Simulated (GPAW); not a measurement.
## AlAs (F-43m): refractive index against wavelength

The refractive index of AlAs (F-43m) below the direct gap (2.06 eV on the mesh) is read from one computed spectrum, n = √(Re ε).

It takes space group F-43m (No. 216, cubic). Conventional cell: a = 5.661 Å, b = 5.661 Å, c = 5.661 Å, α = 90.00°, β = 90.00°, γ = 90.00°. As on site c is surrounded by 4 Al at 2.45 Å. Al on site a has 4 As at 2.45 Å as nearest neighbours.

Method: GPAW 26.7.0, PBE, RPA, k-mesh 11×11×11, local fields up to 60 eV, Lorentzian half width 0.15 eV.

Launch of the response step: `OMP_NUM_THREADS=1 python df.py`. The run took 94 s, its band step included, on 1 thread of Arm Neoverse V1 (shared host).

```tsv
wavelength (nm)	photon energy E (eV)	n
3000	0.413	2.9454
2000	0.620	2.9610
1550	0.800	2.9802
1310	0.946	3.0002
1064	1.165	3.0383
850	1.459	?
```

In the single-oscillator model n² − 1 = E₀E_d/(E₀² − E²), so 1/(n² − 1) = E₀/E_d − E²/(E₀E_d) is linear in E².

Working, on the rows shown:

| x = E² (eV²) | y = 1/(n² − 1) |
| --- | --- |
| 0.170801 | 0.130287 |
| 0.384302 | 0.128741 |
| 0.639837 | 0.126878 |
| 0.895757 | 0.124981 |
| 1.35784 | 0.121488 |

Means: x̄ = 0.68971, ȳ = 0.12648. Σ(x − x̄)(y − ȳ) = -0.00633, Σ(x − x̄)² = 0.8539. Slope = -0.00633 / 0.8539 = -0.007413; intercept = ȳ − slope · x̄ = 0.13159. Turned back into n, the line misses the rows shown by at most 0.00038.

What does the fit predict for the withheld row, and how well does it do?

At x = 2.1276 the line gives y = 0.11582, that is 3.1039. The run gave 3.1086, so the extrapolation is off by 0.0047, 3 % of the range in the table.

Refitted with all rows, the slope is -0.007593 and the intercept 0.13169. These give E₀ = √(intercept/−slope) = 4.16 eV and E_d = E₀/intercept = 31.6 eV; E₀ is 2.0 times the direct gap. The electronic limit at long wavelengths, without lattice vibrations, is n = √(1 + 1/intercept) = 2.931. Excitons are left out; PBE gaps are as a rule too small. The values come from a sum over the points of one k-mesh and carry its error, which grows as the direct gap shrinks. Spin-orbit coupling is left out.

[Logs are printed without paths, hosts, clocks, repeated set-up lines and the standing remarks that a program may print on its own settings, such as how far it seeks lower states.]
